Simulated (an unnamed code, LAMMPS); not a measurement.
**Elastic response of annealed Voronoi polycrystal of Si with 5 % C on Si sites (2 grains at the start) (214 atoms)**

How stiff is annealed Voronoi polycrystal of Si with 5 % C on Si sites (2 grains at the start) (214 atoms)?

Method: Kohn-Sham DFT, LDA, PAW (set soft_1), plane waves, in the unnamed code.

### 1. Set-up

The cell holds 214 atoms: 203 Si and 11 C. Its edges and angles: a = 20.619 Å, b = 19.141 Å, c = 10.629 Å, α = 90.0°, β = 90.0°, γ = 90.0°. It derives from Si (diamond Si) and C. 2 columnar grains of diamond Si (a = 5.432 Å), 5 % of Si replaced at random by C at random centres and orientations, cut by Voronoi cells in a periodic box, atoms closer than 1.69 Å removed; annealed 10 ps at 1470 K with the Tersoff potential (Tersoff, Phys. Rev. B 39, 5566 (1989)), cooled to 300 K. Minimised at fixed cell.

What the set-up can't give: The network of bonds at the start is that of the classical potential that made the cell, and needn't be the one that DFT or experiment would give. Sampling is at Γ alone.

### 2. Single point at the start

A single point comes first, to see the forces before anything moves.

Contents of input.yaml:

```yaml
crystal:
  lattice:
    - [20.61863, 0.0, 0.0]
    - [0.0, 19.14135, 0.0]
    - [0.0, 0.0, 10.62907]
  atoms:
    - { symbol: Si, position: [0.01312, 0.04282, 0.28628] }
    - { symbol: Si, position: [0.05959, 0.12063, 0.42463] }
    - { symbol: Si, position: [0.02105, 0.25591, 0.16153] }
    - { symbol: Si, position: [0.02444, 0.98542, 0.69129] }
    - { symbol: Si, position: [0.06471, 0.11542, 0.92978] }
    - { symbol: Si, position: [0.01214, 0.25995, 0.66621] }
    - { symbol: Si, position: [0.22781, 0.01984, 0.40143] }
    - { symbol: Si, position: [0.36376, 0.09339, 0.17299] }
    - { symbol: Si, position: [0.19997, 0.03334, 0.93313] }
    - { symbol: Si, position: [0.34982, 0.07222, 0.66906] }
    - { symbol: C, position: [0.13462, 0.07727, 0.03403] }
    - { symbol: Si, position: [0.1717, 0.1493, 0.13842] }
    - { symbol: Si, position: [0.10096, 0.20592, 0.28702] }
    - { symbol: Si, position: [0.1363, 0.30103, 0.41462] }
    - { symbol: Si, position: [0.25964, 0.1141, 0.26739] }
    - { symbol: Si, position: [0.29902, 0.20584, 0.39587] }
    - { symbol: Si, position: [0.2179, 0.24851, 0.02631] }
    - { symbol: Si, position: [0.25525, 0.34262, 0.15724] }
    - { symbol: Si, position: [0.13999, 0.05682, 0.53868] }
    - { symbol: Si, position: [0.17768, 0.15399, 0.65635] }
    - { symbol: Si, position: [0.09562, 0.20348, 0.7834] }
    - { symbol: Si, position: [0.13757, 0.3003, 0.89569] }
    - { symbol: Si, position: [0.25877, 0.10978, 0.79041] }
    - { symbol: Si, position: [0.30308, 0.20456, 0.89717] }
    - { symbol: Si, position: [0.21697, 0.24548, 0.53133] }
    - { symbol: Si, position: [0.2492, 0.33772, 0.66034] }
    - { symbol: Si, position: [0.05853, 0.34362, 0.03034] }
    - { symbol: Si, position: [0.09209, 0.43557, 0.15789] }
    - { symbol: Si, position: [0.00115, 0.47499, 0.27566] }
    - { symbol: Si, position: [0.03296, 0.56305, 0.42483] }
    - { symbol: Si, position: [0.17414, 0.39091, 0.28376] }
    - { symbol: Si, position: [0.2073, 0.48354, 0.4123] }
    [... 176 atom lines left out ...]
    - { symbol: C, position: [0.31773, 0.875, 0.99758] }
    - { symbol: Si, position: [0.45893, 0.85442, 0.4405] }
    - { symbol: Si, position: [0.36001, 0.87436, 0.54749] }
    - { symbol: Si, position: [0.37094, 0.78456, 0.70521] }
    - { symbol: Si, position: [0.29577, 0.81009, 0.87386] }
    - { symbol: Si, position: [0.25834, 0.85947, 0.44316] }
kpoints:
  mp_grid: { grid: [1, 1, 1] }
hamiltonian:
  xc: lda
  pseudopotentials: { kind: paw, paw: { folder: soft_1 }, xc_functional: pbe }
scf:
  occupations: { method: gaussian, width: 0.05 }
output:
  forces: true
```

On the command line:

```
> dft run input.yaml --threads 4 --pin off --max-ram 15872MiB --backend cpu --events-out ev --progress --plain --runs-dir out
```

Numbers of over 12 decimals in the logs are rounded to 6 here.

Output:

```text
Engine: dft, x86_64-unknown-linux-gnu
Pseudopotentials: kind: paw
Pseudopotential: Si, paw, valence charge 4, recommended cutoff 420 eV (normal), soft_1/Si.paw
Pseudopotential: C, paw, valence charge 4, recommended cutoff 420 eV (normal), soft_1/C.paw
[... 3 lines on functional and potentials left out ...]
Crystal: 214 atoms, lattice volume = 4194.958 Å³
Basis set: ecut = 420 eV, 81929 PW (Γ)
Bands: 642, of which v1, the nominal top of the filled ones, is band 428 counted from 1 (427 counted from 0)
Symmetry: 1 space group operations
Space group: P1 (ITA 1), of the structure as read, at distance tolerance 1.6e-4 Å
k-points: 1
[... 7 lines on functional and potentials left out ...]
Initial density: superposition of atomic densities (chi_scale 0.1, normalization cell, long waves kept (reshape's long-wave potential 0.40 eV rms))
Initial wavefunctions: pseudopotential atomic-orbital guess
Functional: x = slater, c = lda
SCF iter   1: F=—  HF=-126213.941477 eV  |F-HF|=—  |Δ(HF+E_count)|=         —  Δρ=4.97e-2  dr2=1.66e2  ethr=3.10e-3  ⟨swp⟩=6.0  Hψ=3113  notcnv=0  defer=140
preconditioner: auto → Resta (q_TF=auto, 2.093 Å⁻¹)  ε∞=5.4  [insulator: Δε(μ)=0.064 eV  Ē_g=7.960 eV  σ=0.050 eV  W_gap=0.63  n_scr=650 (ndim 8)  ℏωp=16.8 eV  f_vac=0.000  D(μ)=36.17/eV (n_scr^D=130)  ε∞_Penn≈5.4]
SCF iter   2: F=—  HF=-126184.011739 eV  |F-HF|=—  |Δ(HF+E_count)|=    2.99e1  Δρ=2.57e-2  dr2=3.48e1  ethr=3.10e-3  ⟨swp⟩=3.0  Hψ=1195  notcnv=0  defer=199
SCF iter   3: F=—  HF=-126174.522377 eV  |F-HF|=—  |Δ(HF+E_count)|=    9.49e0  Δρ=5.48e-3  dr2=6.75e0  ethr=3.10e-3  ⟨swp⟩=5.0  Hψ=888  notcnv=0  defer=199
SCF iter   4: F=—  HF=-126174.065753 eV  |F-HF|=—  |Δ(HF+E_count)|=   4.57e-1  Δρ=2.01e-3  dr2=9.68e-1  ethr=7.88e-4  ⟨swp⟩=2.0  Hψ=743  notcnv=0  defer=199
SCF iter   5: F=—  HF=-126174.026138 eV  |F-HF|=—  |Δ(HF+E_count)|=   3.96e-2  Δρ=7.85e-4  dr2=7.75e-2  ethr=1.13e-4  ⟨swp⟩=2.0  Hψ=450  notcnv=0  defer=53
automatic band count: iteration 5 solves 496 bands in place of 642: the levels show a gap, and the empty bands left out lie too high to hold charge; the band table lists the bands solved (type scf.n_extra_bands for more)
SCF iter   6: F=—  HF=-126174.024650 eV  |F-HF|=—  |Δ(HF+E_count)|=   1.49e-3  Δρ=3.33e-4  dr2=2.06e-2  ethr=9.05e-6  ⟨swp⟩=4.0  Hψ=1472  notcnv=0  defer=199
automatic band count: iteration 6 solves 642 bands in place of 496: the levels no longer show a gap clear of their residuals, so the SCF keeps every band
SCF iter   7: F=—  HF=-126174.024498 eV  |F-HF|=—  |Δ(HF+E_count)|=   1.52e-4  Δρ=1.13e-4  dr2=3.07e-3  ethr=2.41e-6  ⟨swp⟩=1.0  Hψ=739  notcnv=0  defer=199
SCF iter   8: F=—  HF=-126174.024444 eV  |F-HF|=—  |Δ(HF+E_count)|=   5.48e-5  Δρ=3.16e-5  dr2=3.03e-4  ethr=3.58e-7  ⟨swp⟩=2.0  Hψ=452  notcnv=0  defer=199
SCF iter   9: F=—  HF=-126174.024436 eV  |F-HF|=—  |Δ(HF+E_count)|=   7.80e-6  Δρ=1.21e-5  dr2=4.63e-5  ethr=3.53e-8  ⟨swp⟩=2.0  Hψ=863  notcnv=0  defer=199
SCF iter  10: F=—  HF=-126174.024422 eV  |F-HF|=—  |Δ(HF+E_count)|=   1.38e-5  Δρ=5.12e-6  dr2=1.00e-5  ethr=5.41e-9  ⟨swp⟩=2.0  Hψ=871  notcnv=0  defer=199
SCF iter  11: F=—  HF=-126174.024422 eV  |F-HF|=—  |Δ(HF+E_count)|=   1.75e-8  Δρ=2.80e-6  dr2=2.73e-6  ethr=1.17e-9  ⟨swp⟩=2.0  Hψ=452  notcnv=0  defer=199
SCF iter  12: F=—  HF=-126174.024422 eV  |F-HF|=—  |Δ(HF+E_count)|=   6.55e-8  Δρ=9.91e-7  dr2=1.56e-7  ethr=3.18e-10  ⟨swp⟩=2.0  Hψ=451  notcnv=0  defer=199
SCF iter  13: F=-126174.024422 eV  HF=-126174.024422 eV  |F-HF|=1.43e-8  |Δ(HF+E_count)|=   5.24e-9  Δρ=3.58e-7  dr2=2.24e-8  ethr=1.17e-11  ⟨swp⟩=4.0  Hψ=1532  notcnv=0
SCF 1 converged in 13 iterations: F = -126174.024422 eV  dr2 = 2.24e-8
  greatest PAW one-centre occupation: 0.676 electrons in one spin orbital (limit 2), on the Si atom at site 165 (counted from 0), in its partial waves of l = 0
SCF converged after 13 iterations
Free energy (F): -126174.024422 eV
Harris-Foulkes:  -126174.024422 eV  (|F-HF|=1.43e-8)
Internal energy: -126173.948880 eV  (E = F + TS)
E sigma→0 (E₀):  -126173.986651 eV
Entropy (-TS):   -0.075541 eV (-0.353 meV/atom)
Fermi energy:    6.100575 eV
--- Per-component energies (eV) ---
  E_band       = 700.486676
  E_kinetic    = 9136.377929
  E_local      = -7959.798225  (includes V_loc(G=0)·N_el)
  E_nonlocal   = 5067.567940
  E_hartree    = 2639.287107
  E_xc         = -11843.787071
  E_vxc        = -10338.873307  (∫ρ·V_xc dr)
  E_paw        = -99439.882207  (= ΣΔE_a)
  E_vpaw       = -483.369043  (= ΣTr[D̂ρ^β])
  E_aug_tail   = 0.007518  (compensation charges beyond the density's cutoff)
  E_ewald      = -23791.532182
  E_core_change = 17.810310  (= ΣΔE_core)
  E_smearing   = -0.075541  (= −TS)
  E_closure    = -0.000000  (closes the sum)
  Σ components = -126174.024422   (vs F -126174.024422, Δ=0.00e0)
--- Forces (eV/Å), atoms counted from 1 ---
  atom   1  Si    -0.04119074     0.38901925     0.14000493
  atom   2  Si    -0.04268607     0.07031741    -0.12229080
  atom   3  Si    -0.13554972    -0.10863871    -0.12216706
  atom   4  Si     0.96861392    -0.18630751     0.58557180
  atom   5  Si    -0.16426541    -0.72868608     0.17969256
  atom   6  Si     0.04326760     0.24574478    -0.00058900
  atom   7  Si    -0.21381623     0.25763846    -0.20382540
  atom   8  Si    -0.03572384    -0.07404130     0.52942640
  atom   9  Si     0.05131666    -0.37415096    -0.50144603
  atom  10  Si     0.00453436     0.28787311     0.10764422
  atom  11  C     -0.04282974     0.24656226     0.87586860
  atom  12  Si     0.30257755     0.40305850     0.10452739
  atom  13  Si    -0.00414472    -0.12089990     0.02350446
  atom  14  Si     0.14087637     0.10268767     0.08509930
[...]
atom 213  Si     0.26865769    -0.14312725    -0.15943414
  atom 214  Si     0.44280209    -0.40568241    -0.44343583
  max |Σ_I F_I| component: 1.21e-4 eV/Å
```

It took 51 s on 4 threads of Intel Xeon Platinum 8488C (Sapphire Rapids), shared host; peak memory 5.7 GiB; 3.3 min of CPU time.

The r.m.s. force at the start is 0.26 eV/Å.

### 3. Cell and atoms relaxed

The cell is relaxed with the atoms, since the starting lattice needn't suit this functional.

Contents of input.yaml:

```yaml
crystal:
  lattice:
    - [20.61863, 0.0, 0.0]
    - [0.0, 19.14135, 0.0]
    - [0.0, 0.0, 10.62907]
  atoms:
    [... the 214 atom lines of step 2 ...]
kpoints:
  mp_grid: { grid: [1, 1, 1] }
hamiltonian:
  xc: lda
  pseudopotentials: { kind: paw, paw: { folder: soft_1 }, xc_functional: pbe }
scf:
  occupations: { method: gaussian, width: 0.05 }
output:
  forces: true
relax:
  f_tol: 0.05
  max_steps: 150
  cell: {}
```

Output:

```text
[...]
Crystal: 214 atoms, lattice volume = 4194.958 Å³
Basis set: ecut = 420 eV, 81929 PW (Γ)
Bands: 642, of which v1, the nominal top of the filled ones, is band 428 counted from 1 (427 counted from 0)
Symmetry: 1 space group operations
[...]
k-points: 1
[...]
SCF iter   1: F=—  HF=-126213.941477 eV  |F-HF|=—  |Δ(HF+E_count)|=         —  Δρ=4.97e-2  dr2=1.66e2  ethr=3.10e-3  ⟨swp⟩=6.0  Hψ=3113  notcnv=0  defer=140
[...]
SCF iter  13: F=-126174.024422 eV  HF=-126174.024422 eV  |F-HF|=1.00e-8  |Δ(HF+E_count)|=   7.96e-9  Δρ=3.21e-7  dr2=1.74e-8  ethr=1.17e-11  ⟨swp⟩=4.0  Hψ=1540  notcnv=0
SCF 1 converged in 13 iterations: F = -126174.024422 eV  dr2 = 1.74e-8
[...]
relax step   1: F+E_penalty+E_count = -126174.02442180 eV  Δ(F+E_penalty+E_count) = +0.000e0 eV  max|allowed force component| = 1.245e0 eV/Å  Δτ_max = 0.0000 Å  P = -3.583 GPa  Ω = 4194.958 Å³  (13 SCF iters, dr2 threshold 1.00e-7 eV, accepted)
[... from here on, the SCF cycles and remarks between the steps are left out ...]
relax step   2: F+E_penalty+E_count = -126178.24640551 eV  Δ(F+E_penalty+E_count) = -4.222e0 eV  max|allowed force component| = 1.233e0 eV/Å  Δτ_max = 0.1949 Å  P = -1.057 GPa  Ω = 4066.197 Å³  energy of the carried Pulay correction = +1.276e-2 eV  (8 SCF iters, dr2 threshold 2.14e-5 eV, accepted)
relax step   3: F+E_penalty+E_count = -126179.72239491 eV  Δ(F+E_penalty+E_count) = -1.476e0 eV  max|allowed force component| = 1.241e0 eV/Å  Δτ_max = 0.1950 Å  P = +0.146 GPa  Ω = 4007.945 Å³  energy of the carried Pulay correction = +1.866e-2 eV  (7 SCF iters, dr2 threshold 2.14e-5 eV, accepted)
relax step   4: F+E_penalty+E_count = -126180.60461798 eV  Δ(F+E_penalty+E_count) = -8.822e-1 eV  max|allowed force component| = 9.173e-1 eV/Å  Δτ_max = 0.1951 Å  P = +0.192 GPa  Ω = 4000.618 Å³  energy of the carried Pulay correction = +1.941e-2 eV  (7 SCF iters, dr2 threshold 2.14e-5 eV, accepted)
relax step   5: F+E_penalty+E_count = -126181.06051975 eV  Δ(F+E_penalty+E_count) = -4.559e-1 eV  max|allowed force component| = 1.632e0 eV/Å  Δτ_max = 0.1950 Å  P = +0.111 GPa  Ω = 4000.665 Å³  energy of the carried Pulay correction = +1.940e-2 eV  (7 SCF iters, dr2 threshold 2.14e-5 eV, accepted)
relax step   6: F+E_penalty+E_count = -126181.67772741 eV  Δ(F+E_penalty+E_count) = -6.172e-1 eV  max|allowed force component| = 1.257e0 eV/Å  Δτ_max = 0.2000 Å  P = -0.013 GPa  Ω = 3998.984 Å³  energy of the carried Pulay correction = +1.958e-2 eV  (7 SCF iters, dr2 threshold 2.14e-5 eV, accepted)
relax step   7: F+E_penalty+E_count = -126182.11967274 eV  Δ(F+E_penalty+E_count) = -4.419e-1 eV  max|allowed force component| = 3.978e-1 eV/Å  Δτ_max = 0.1957 Å  P = -0.022 GPa  Ω = 3991.550 Å³  energy of the carried Pulay correction = +2.034e-2 eV  (7 SCF iters, dr2 threshold 2.14e-5 eV, accepted)
relax step   8: F+E_penalty+E_count = -126182.33824291 eV  Δ(F+E_penalty+E_count) = -2.186e-1 eV  max|allowed force component| = 4.362e-1 eV/Å  Δτ_max = 0.1541 Å  P = -0.008 GPa  Ω = 3987.447 Å³  energy of the carried Pulay correction = +2.076e-2 eV  (7 SCF iters, dr2 threshold 9.89e-6 eV, accepted)
relax step   9: F+E_penalty+E_count = -126182.59630899 eV  Δ(F+E_penalty+E_count) = -2.581e-1 eV  max|allowed force component| = 3.822e-1 eV/Å  Δτ_max = 0.1944 Å  P = -0.084 GPa  Ω = 3988.326 Å³  energy of the carried Pulay correction = +2.067e-2 eV  (8 SCF iters, dr2 threshold 1.19e-5 eV, accepted)
relax step  10: F+E_penalty+E_count = -126182.88970350 eV  Δ(F+E_penalty+E_count) = -2.934e-1 eV  max|allowed force component| = 3.466e-1 eV/Å  Δτ_max = 0.1951 Å  P = +0.098 GPa  Ω = 3981.783 Å³  energy of the carried Pulay correction = +2.134e-2 eV  (8 SCF iters, dr2 threshold 9.13e-6 eV, accepted)
relax step  11: F+E_penalty+E_count = -126183.30799397 eV  Δ(F+E_penalty+E_count) = -4.183e-1 eV  max|allowed force component| = 5.584e-1 eV/Å  Δτ_max = 0.1957 Å  P = +0.006 GPa  Ω = 3985.787 Å³  energy of the carried Pulay correction = +2.093e-2 eV  (6 SCF iters, dr2 threshold 7.51e-6 eV, accepted)
relax step  12: F+E_penalty+E_count = -126183.85947174 eV  Δ(F+E_penalty+E_count) = -5.515e-1 eV  max|allowed force component| = 6.185e-1 eV/Å  Δτ_max = 0.1955 Å  P = +0.013 GPa  Ω = 3985.177 Å³  energy of the carried Pulay correction = +2.099e-2 eV  (7 SCF iters, dr2 threshold 1.95e-5 eV, accepted)
relax step  13: F+E_penalty+E_count = -126184.32935306 eV  Δ(F+E_penalty+E_count) = -4.699e-1 eV  max|allowed force component| = 9.408e-1 eV/Å  Δτ_max = 0.1944 Å  P = +0.018 GPa  Ω = 3983.826 Å³  energy of the carried Pulay correction = +2.113e-2 eV  (7 SCF iters, dr2 threshold 2.14e-5 eV, accepted)
relax step  14: F+E_penalty+E_count = -126184.83554998 eV  Δ(F+E_penalty+E_count) = -5.062e-1 eV  max|allowed force component| = 8.031e-1 eV/Å  Δτ_max = 0.2000 Å  P = +0.015 GPa  Ω = 3982.324 Å³  energy of the carried Pulay correction = +2.128e-2 eV  (7 SCF iters, dr2 threshold 2.14e-5 eV, accepted)
relax step  15: F+E_penalty+E_count = -126185.21961518 eV  Δ(F+E_penalty+E_count) = -3.841e-1 eV  max|allowed force component| = 1.219e0 eV/Å  Δτ_max = 0.1949 Å  P = +0.026 GPa  Ω = 3980.726 Å³  energy of the carried Pulay correction = +2.145e-2 eV  (6 SCF iters, dr2 threshold 2.14e-5 eV, accepted)
relax step  16: F+E_penalty+E_count = -126185.69098429 eV  Δ(F+E_penalty+E_count) = -4.714e-1 eV  max|allowed force component| = 9.087e-1 eV/Å  Δτ_max = 0.1990 Å  P = -0.007 GPa  Ω = 3979.786 Å³  energy of the carried Pulay correction = +2.155e-2 eV  (6 SCF iters, dr2 threshold 2.14e-5 eV, accepted)
relax step  17: F+E_penalty+E_count = -126186.10962216 eV  Δ(F+E_penalty+E_count) = -4.186e-1 eV  max|allowed force component| = 6.831e-1 eV/Å  Δτ_max = 0.1952 Å  P = -0.006 GPa  Ω = 3978.907 Å³  energy of the carried Pulay correction = +2.164e-2 eV  (6 SCF iters, dr2 threshold 2.14e-5 eV, accepted)
relax step  18: F+E_penalty+E_count = -126186.50909720 eV  Δ(F+E_penalty+E_count) = -3.995e-1 eV  max|allowed force component| = 4.262e-1 eV/Å  Δτ_max = 0.1923 Å  P = +0.007 GPa  Ω = 3978.824 Å³  energy of the carried Pulay correction = +2.164e-2 eV  (6 SCF iters, dr2 threshold 2.14e-5 eV, accepted)
relax step  19: F+E_penalty+E_count = -126186.92565933 eV  Δ(F+E_penalty+E_count) = -4.166e-1 eV  max|allowed force component| = 3.562e-1 eV/Å  Δτ_max = 0.2000 Å  P = -0.017 GPa  Ω = 3981.062 Å³  energy of the carried Pulay correction = +2.141e-2 eV  (6 SCF iters, dr2 threshold 1.14e-5 eV, accepted)
relax step  20: F+E_penalty+E_count = -126187.24823902 eV  Δ(F+E_penalty+E_count) = -3.226e-1 eV  max|allowed force component| = 2.584e-1 eV/Å  Δτ_max = 0.1921 Å  P = -0.030 GPa  Ω = 3982.916 Å³  energy of the carried Pulay correction = +2.122e-2 eV  (6 SCF iters, dr2 threshold 7.93e-6 eV, accepted)
relax step  21: F+E_penalty+E_count = -126187.37686276 eV  Δ(F+E_penalty+E_count) = -1.286e-1 eV  max|allowed force component| = 3.063e-1 eV/Å  Δτ_max = 0.1934 Å  P = -0.031 GPa  Ω = 3983.485 Å³  energy of the carried Pulay correction = +2.117e-2 eV  (6 SCF iters, dr2 threshold 4.17e-6 eV, accepted)
relax step  22: F+E_penalty+E_count = -126187.36755735 eV  Δ(F+E_penalty+E_count) = +9.305e-3 eV  max|allowed force component| = 6.213e-1 eV/Å  Δτ_max = 0.0914 Å  P = -0.017 GPa  Ω = 3983.538 Å³  energy of the carried Pulay correction = +2.116e-2 eV  (6 SCF iters, dr2 threshold 5.86e-6 eV, rejected (line search))
relax step  23: F+E_penalty+E_count = -126187.41814006 eV  Δ(F+E_penalty+E_count) = -4.128e-2 eV  max|allowed force component| = 8.425e-2 eV/Å  Δτ_max = 0.0444 Å  P = -0.002 GPa  Ω = 3982.826 Å³  energy of the carried Pulay correction = +2.123e-2 eV  (8 SCF iters, accepted)
relax step  24: F+E_penalty+E_count = -126187.42193967 eV  Δ(F+E_penalty+E_count) = -3.800e-3 eV  max|allowed force component| = 4.421e-2 eV/Å  Δτ_max = 0.0142 Å  P = -0.001 GPa  Ω = 3983.038 Å³  energy of the carried Pulay correction = +2.121e-2 eV  (6 SCF iters, dr2 threshold 4.44e-7 eV, accepted)
relax step  25: F+E_penalty+E_count = -126187.40600279 eV  Δ(F+E_penalty+E_count) = +1.594e-2 eV  max|allowed force component| = 4.416e-2 eV/Å  Δτ_max = 0.0000 Å  P = -0.005 GPa  Ω = 3983.038 Å³  stress off target by 2.26e-2 GPa  SCF on the basis re-selected at this cell (its energy is not comparable with the rows above)  (6 SCF iters)
basis re-selected at this cell: Δ(F+E_penalty+E_count) = +1.594e-2 eV, ΔP = -0.004 GPa vs the last step (what re-selecting the basis moved, of the pressure what is left beyond the Pulay correction that the steps carried, after the strain that the cell walked since its last selection, [...]
SCF converged after 6 iterations
Free energy (F): -126187.406003 eV
[...]
Internal energy: -126187.393627 eV  (E = F + TS)
E sigma→0 (E₀):  -126187.399815 eV
Entropy (-TS):   -0.012375 eV (-0.058 meV/atom)
Fermi energy:    6.608045 eV
[...]
--- Forces (eV/Å), atoms counted from 1 ---
  atom   1  Si     0.00497977    -0.00126142     0.00204098
  atom   2  Si    -0.00108747    -0.00003354     0.00012261
  atom   3  Si     0.00134773     0.00276402     0.00055174
  atom   4  Si    -0.00049613     0.00262844    -0.00365082
  atom   5  Si    -0.00043708     0.00012069    -0.00634755
  atom   6  Si    -0.00288949     0.00572836    -0.00198772
  atom   7  Si    -0.00239166    -0.00136958     0.00562447
  atom   8  Si     0.00213112     0.00242532    -0.00027901
  atom   9  Si     0.00172544     0.00014407    -0.00515402
  atom  10  Si     0.01181609     0.00345008    -0.00787312
  atom  11  C      0.00157933    -0.00362572     0.00185130
  atom  12  Si    -0.00043267     0.00201615    -0.00399248
  atom  13  Si    -0.00132924    -0.00372297     0.00445734
  atom  14  Si     0.00159223     0.00408417     0.00026037
[...]
atom 213  Si     0.00074033    -0.00142094    -0.00040502
  atom 214  Si     0.00132535     0.00060070    -0.00000581
  max |Σ_I F_I| component: 6.64e-5 eV/Å
--- Stress (GPa, compression-positive) ---
       -0.010087       0.001374      -0.008656
        0.001374       0.006680      -0.013300
       -0.008656      -0.013300      -0.011429
  P = ⅓ Tr σ = -0.0049 GPa (-0.049 kbar)
--- Relaxed structure (24 steps of the walk, 23 accepted, 1 SCFs on fresh bases) ---
  F+E_penalty+E_count = -126187.40600279 eV   max|allowed force component| = 4.416e-2 eV/Å   (the final SCF, on the basis selected at the relaxed cell)
  cell:  # Å, volume = 3983.0384 Å³
    - [20.179572, 0.350355, 0.082808]
    - [0.325253, 18.690349, 0.205605]
    - [0.042688, 0.114171, 10.565123]
  atoms:
    - { symbol: Si, position: [0.021568, 0.040667, 0.302291] }
    - { symbol: Si, position: [0.067272, 0.120536, 0.431648] }
    - { symbol: Si, position: [0.024926, 0.246987, 0.157684] }
    - { symbol: Si, position: [0.025926, 0.984972, 0.685013] }
[...]
- { symbol: Si, position: [0.248482, 0.861509, 0.440118] }
```

It took 16 min on 4 threads; peak memory 5.7 GiB.

The relaxation converged after 24 steps, with a largest force component of 0.044 eV/Å.

(Part 1 of 3 ends here.)

[Logs are printed without paths, hosts, clocks, repeated set-up lines and the standing remarks that a program may print on its own settings, such as how far it seeks lower states.]

[Hosts, paths, dates, database ids (printed as entryN), source tags and the programs' standing remarks are cut or masked in the printed files.]
